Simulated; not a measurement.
## Magnetic state of MnSe from several starts

Aim: find out whether MnSe carries moments, and which collinear order costs least.

Calculated with an electronic-structure code; PBEsol with U = 3.2 eV on Mn d; plane-wave spin-polarised DFT, collinear, default PAW files, self-consistent single point.

Most raw output is cut from this account.

The database entry behind the starting cell differs from later determinations by our own check (about 0.4 % short), so it need not match the best structure at ambient conditions.

## (1) Starting point

It takes space group Fm-3m (No. 225, cubic). The conventional cell has a = 5.440 Å, b = 5.440 Å, c = 5.440 Å, α = 90.00°, β = 90.00°, γ = 90.00°. Nearest to Mn lie 6 Se at 2.72 Å. Nearest to Se lie 6 Mn at 2.72 Å. Farther neighbours and most contacts between anions are not listed.

Structure file:

```cif
data_structure
_symmetry_space_group_name_H-M 'Fm-3m'
_symmetry_Int_Tables_number 225
_cell_length_a 5.4400
_cell_length_b 5.4400
_cell_length_c 5.4400
_cell_angle_alpha 90.000
_cell_angle_beta 90.000
_cell_angle_gamma 90.000
_cell_volume 160.99
loop_
_atom_site_label
_atom_site_type_symbol
_atom_site_symmetry_multiplicity
_atom_site_Wyckoff_symbol
_atom_site_fract_x
_atom_site_fract_y
_atom_site_fract_z
_atom_site_occupancy
Mn1 Mn 4 a 0.00000 0.00000 0.00000 1
Se1 Se 4 b 0.50000 0.00000 0.00000 1
```

## (2) Run 1 (ferro +)

The first start has every moment pointing the same way.

File input.yaml:

```yaml
crystal:
  lattice:
    - [0.0, 2.72, 2.72]
    - [2.72, 0.0, 2.72]
    - [2.72, 2.72, 0.0]
  atoms:
    - { symbol: Mn, position: [0.0, 0.0, 0.0], spin: 4.5 }
    - { symbol: Se, position: [0.5, 0.5, 0.5] }
magnetization:
  spin_polarized: true
kpoints:
  mp_grid: { grid: [10, 10, 10] }
hamiltonian:
  xc: pbesol
  hubbard: { sites: [{ species: Mn, l: d, u_eff: 3.2 }] }
scf:
  occupations: { method: fermi_dirac, width: 0.1 }
checkpoint:
  write: ground.run
  compress: false
  write_wavefunctions: false
  write_every: 100000
```

On the command line:

```sh
$ dft run input.yaml --threads 2 --pin off --max-ram 5120MiB --backend cpu --events-out ev --progress --plain --runs-dir out
```

The job ended after 3.9 s (2 threads of Arm Neoverse V1, shared host; peak memory 0.37 GiB).

Site moment by atom:

| atom | site moment (μB) |
| --- | --- |
| Mn1 | 4.53 |
| Se2 | 0.10 |

The run ends ferromagnetic, with moments up to 4.53 μB.

## (3) Order 2, typed as antiferro q=(0,1/2,1/2) +−

Wavevectors q are in fractions of the reciprocal vectors of the first cell as typed.

Opposed moments come next; the k mesh has the same density, so that energies compare.

The shells start from the occupation matrices of the lowest run so far, in the hope that the orders share one orbital state.

The cell is doubled to 4 atoms to hold this order.

File input.yaml:

```yaml
crystal:
  lattice:
    - [0.0, 2.72, 2.72]
    - [5.44, 0.0, 5.44]
    - [5.44, 2.72, 2.72]
  atoms:
    - { symbol: Mn, position: [0.0, 0.0, 0.0], spin: 4.5 }
    - { symbol: Mn, position: [0.0, 0.5, 0.0], spin: -4.5 }
    - { symbol: Se, position: [0.5, 0.0, 0.5] }
    - { symbol: Se, position: [0.5, 0.5, 0.5] }
magnetization:
  spin_polarized: true
kpoints:
  mp_grid: { grid: [10, 5, 10] }
hamiltonian:
  xc: pbesol
  hubbard:
    occupation_matrices:
      a0_more:
        matrix:
          - [0.9914, 0.0, 0.0, 0.0, 0.0]
          - [0.0, 0.9979, 0.0, 0.0, 0.0]
          - [0.0, 0.0, 0.9979, 0.0, 0.0]
          - [0.0, 0.0, 0.0, 0.9914, 0.0]
          - [0.0, 0.0, 0.0, 0.0, 0.9979]
      a0_less:
        matrix:
          - [0.1121, 0.0, 0.0, 0.0, 0.0]
          - [0.0, 0.0257, 0.0, 0.0, 0.0]
          - [0.0, 0.0, 0.0257, 0.0, 0.0]
          - [0.0, 0.0, 0.0, 0.1121, 0.0]
          - [0.0, 0.0, 0.0, 0.0, 0.0257]
    sites:
      - { site: 0, l: d, u_eff: 3.2, starting_ns: [{ spin: up, occupation_matrix: a0_more }, { spin: down, occupation_matrix: a0_less }] }
      - { site: 1, l: d, u_eff: 3.2, starting_ns: [{ spin: up, occupation_matrix: a0_less }, { spin: down, occupation_matrix: a0_more }] }
scf:
  occupations: { method: fermi_dirac, width: 0.1 }
  lower_state_search: "off"
checkpoint:
  write: ground.run
  compress: false
  write_wavefunctions: false
  write_every: 100000
```

Run time: 9.4 s. Hardware: 2 threads; peak memory 0.63 GiB.

Site moment by atom:

| atom | site moment (μB) |
| --- | --- |
| Mn1 | 4.50 |
| Mn2 | -4.50 |
| Se3 | -0.03 |
| Se4 | 0.03 |

The run ends antiferromagnetic, with moments up to 4.50 μB, 7.11 meV an atom below the first run in free energy.

## (4) Start 3: antiferro q=(0,0,1/2) +−

A self-consistent run from these starting moments shows which magnetic state they lead to.

The shells start from the occupation matrices of the lowest run so far, in the hope that the orders share one orbital state.

This order needs a doubled cell of 4 atoms.

This run holds the same structure in another cell (b 7.693 → 3.847 Å, c 6.663 → 7.693 Å, α 30.0 → 60.0°, β 54.7 → 60.0°).

File input.yaml:

```yaml
crystal:
  lattice:
    - [0.0, 2.72, 2.72]
    - [2.72, 0.0, 2.72]
    - [5.44, 5.44, 0.0]
  atoms:
    - { symbol: Mn, position: [0.0, 0.0, 0.0], spin: 4.5 }
    - { symbol: Mn, position: [0.0, 0.0, 0.5], spin: -4.5 }
    - { symbol: Se, position: [0.5, 0.5, 0.25] }
    - { symbol: Se, position: [0.5, 0.5, 0.75] }
magnetization:
  spin_polarized: true
kpoints:
  mp_grid: { grid: [10, 10, 5] }
hamiltonian:
  xc: pbesol
  hubbard:
    occupation_matrices:
      a0_more:
        matrix:
          - [0.9908, 0.0, 0.0, 0.0, 0.0]
          - [0.0, 0.9971, 0.0, 0.0, 0.0]
          - [0.0, 0.0, 0.9977, 0.0, 0.0]
          - [0.0, 0.0, 0.0, 0.9908, 0.0]
          - [0.0, 0.0, 0.0, 0.0, 0.9971]
      a0_less:
        matrix:
          - [0.1156, 0.0, 0.0, 0.0018, 0.0]
          - [0.0, 0.0291, 0.0, 0.0, 0.0]
          - [0.0, 0.0, 0.0265, 0.0, 0.0]
          - [0.0018, 0.0, 0.0, 0.1136, 0.0]
          - [0.0, 0.0, 0.0, 0.0, 0.0291]
    sites:
      - { site: 0, l: d, u_eff: 3.2, starting_ns: [{ spin: up, occupation_matrix: a0_more }, { spin: down, occupation_matrix: a0_less }] }
      - { site: 1, l: d, u_eff: 3.2, starting_ns: [{ spin: up, occupation_matrix: a0_less }, { spin: down, occupation_matrix: a0_more }] }
scf:
  occupations: { method: fermi_dirac, width: 0.1 }
  lower_state_search: "off"
checkpoint:
  write: ground.run
  compress: false
  write_wavefunctions: false
  write_every: 100000
```

Run time: 37 s. Hardware: 2 threads; peak memory 1.4 GiB.

Site moment by atom:

| atom | site moment (μB) |
| --- | --- |
| Mn1 | 4.42 |
| Mn2 | -4.42 |
| Se3 | 0.00 |
| Se4 | 0.00 |

The run ends antiferromagnetic, with moments up to 4.42 μB, 26.9 meV an atom below the first run in free energy.

## (5) Run 4 (antiferro q=(0,1/2,1/2) +−)

The same order again, its shells started from the orbital state of the lowest run.

File input.yaml:

```yaml
crystal:
  lattice:
    - [0.0, 2.72, 2.72]
    - [5.44, 0.0, 5.44]
    - [5.44, 2.72, 2.72]
  atoms:
    - { symbol: Mn, position: [0.0, 0.0, 0.0], spin: 4.5 }
    - { symbol: Mn, position: [0.0, 0.5, 0.0], spin: -4.5 }
    - { symbol: Se, position: [0.5, 0.0, 0.5] }
    - { symbol: Se, position: [0.5, 0.5, 0.5] }
magnetization:
  spin_polarized: true
kpoints:
  mp_grid: { grid: [10, 5, 10] }
hamiltonian:
  xc: pbesol
  hubbard:
    occupation_matrices:
      a0_more:
        matrix:
          - [0.9898, 0.0002, 0.0002, 0.0, -0.0004]
          - [0.0002, 0.9971, 0.0, 0.0003, 0.0]
          - [0.0002, 0.0, 0.9971, -0.0003, 0.0]
          - [0.0, 0.0003, -0.0003, 0.9898, 0.0]
          - [-0.0004, 0.0, 0.0, 0.0, 0.9971]
      a0_less:
        matrix:
          - [0.135, -0.0005, -0.0005, 0.0, 0.001]
          - [-0.0005, 0.0272, 0.0, -0.0009, 0.0]
          - [-0.0005, 0.0, 0.0272, 0.0009, 0.0]
          - [0.0, -0.0009, 0.0009, 0.135, 0.0]
          - [0.001, 0.0, 0.0, 0.0, 0.0272]
    sites:
      - { site: 0, l: d, u_eff: 3.2, starting_ns: [{ spin: up, occupation_matrix: a0_more }, { spin: down, occupation_matrix: a0_less }] }
      - { site: 1, l: d, u_eff: 3.2, starting_ns: [{ spin: up, occupation_matrix: a0_less }, { spin: down, occupation_matrix: a0_more }] }
scf:
  occupations: { method: fermi_dirac, width: 0.1 }
  lower_state_search: "off"
checkpoint:
  write: ground.run
  compress: false
  write_wavefunctions: false
  write_every: 100000
```

Wall time 48 s (2 threads); peak memory 1.4 GiB.

The run ends antiferromagnetic, with moments up to 4.50 μB, 7.11 meV an atom below the first run in free energy.

It ends on the same state as the earlier run of this order.

## (6) Run 5 (ferro +)

An open shell under U can end in several orbital states, so this order is run again from the occupation matrices of the lowest run so far.

Edit input.yaml of step 5 so:

```diff
@@ -3,8 +3,6 @@
     - [0.0, 2.72, 2.72]
-    - [5.44, 0.0, 5.44]
-    - [5.44, 2.72, 2.72]
+    - [2.72, 0.0, 2.72]
+    - [2.72, 2.72, 0.0]
   atoms:
     - { symbol: Mn, position: [0.0, 0.0, 0.0], spin: 4.5 }
-    - { symbol: Mn, position: [0.0, 0.5, 0.0], spin: -4.5 }
-    - { symbol: Se, position: [0.5, 0.0, 0.5] }
     - { symbol: Se, position: [0.5, 0.5, 0.5] }
@@ -13,3 +11,3 @@
 kpoints:
-  mp_grid: { grid: [10, 5, 10] }
+  mp_grid: { grid: [10, 10, 10] }
 hamiltonian:
@@ -34,3 +32,2 @@
       - { site: 0, l: d, u_eff: 3.2, starting_ns: [{ spin: up, occupation_matrix: a0_more }, { spin: down, occupation_matrix: a0_less }] }
-      - { site: 1, l: d, u_eff: 3.2, starting_ns: [{ spin: up, occupation_matrix: a0_less }, { spin: down, occupation_matrix: a0_more }] }
 scf:
```

Elapsed: 18 s, on 2 threads; peak memory 0.67 GiB.

The run ends ferromagnetic, with moments up to 4.53 μB.

It ends on the same state as the earlier run of this order.

## (7) Energies of the orders

Lowest of the starts tried; no proof of the ground state. Ranking, by row:

| typed order | final state | order kept | energy over the lowest (meV an atom) | energy (meV a magnetic atom) | largest moment (μB) | net moment (μB a cell) | atoms |
| --- | --- | --- | --- | --- | --- | --- | --- |
| antiferro q=(0,0,1/2) +- | antiferromagnetic | yes | 0 | 0 | 4.424 | 0 | 4 |
| antiferro q=(0,1/2,1/2) +- | antiferromagnetic | yes | 19.78 | 39.57 | 4.5 | 0 | 4 |
| ferro + | ferromagnetic | yes | 26.9 | 53.8 | 4.532 | 4.998 | 2 |

## (8) Against a Heisenberg model

Couplings from a run on the lowest state (constrained moments), the nearest shells, then any above a tenth of the largest J:

| pair | distance (Å) | mean J (meV) | range within the shell (meV) |
| --- | --- | --- | --- |
| Mn–Mn | 3.85 | 0.00896 | 0.039 |
| Mn–Mn | 5.44 | -2.63 | 0 |
| Mn–Mn | 6.66 | -0.155 | 0.029 |
| Mn–Mn | 7.69 | -0.338 | 0.027 |
| Mn–Mn | 8.60 | -0.135 | 0.0075 |
| Mn–Mn | 9.42 | -0.0359 | 0.0059 |
| Mn–Mn | 10.18 | 1.3e-4 | 0 |

With E = −Σ J e·e over ordered pairs, summed pair by pair out to 10.88 Å, the orders cost (meV a magnetic atom):

| typed order | self-consistent | from the couplings |
| --- | --- | --- |
| antiferro q=(0,0,1/2) +- | 0.0 | 0.0 |
| antiferro q=(0,1/2,1/2) +- | 39.6 | 29.9 |
| ferro + | 53.8 | 39.0 |

## (9) What came out

| Item | Value |
| --- | --- |
| lowest state found | antiferromagnetic (typed antiferro q=(0,0,1/2) +−) |
| largest site moment in that state | 4.42 μB |
| net moment a cell in that state | 0 μB |
| next state | antiferromagnetic, 39.6 meV a magnetic atom higher |

What this shows: Of the runs that finished, the antiferromagnetic state from the start «antiferro q=(0,0,1/2) +−» lies lowest, with moments up to 4.42 μB, 40 meV a magnetic atom below the next, another antiferromagnetic state. The moments on Mn change by no more than 3 % between the orders, so they keep their size. The couplings rank the orders as the self-consistent runs do; the largest miss is 14.8 meV, on an order at 53.8 meV.

Caveats: Only 3 distinct collinear end states were compared; further patterns, canted and longer-period orders are not in the ranking. The cell is a database entry; whether it is the phase that this substance takes at low temperature was not checked, so the results belong to this structure alone. The program's own search for lower states was off in the run that this rests on.

[Logs and program files are shortened in this print: banners, set-up blocks, solver, clock and traceback lines can be left out without a mark of their own.]

[Logs are printed without paths, hosts, clocks, repeated set-up lines and the standing remarks that a program may print on its own settings, such as how far it seeks lower states.]

[Hosts, paths, dates, database ids (printed as entryN), source tags and the programs' standing remarks are cut or masked in the printed files.]

[Where a cell is said to come from a database of computed structures, the database is the Materials Project.]
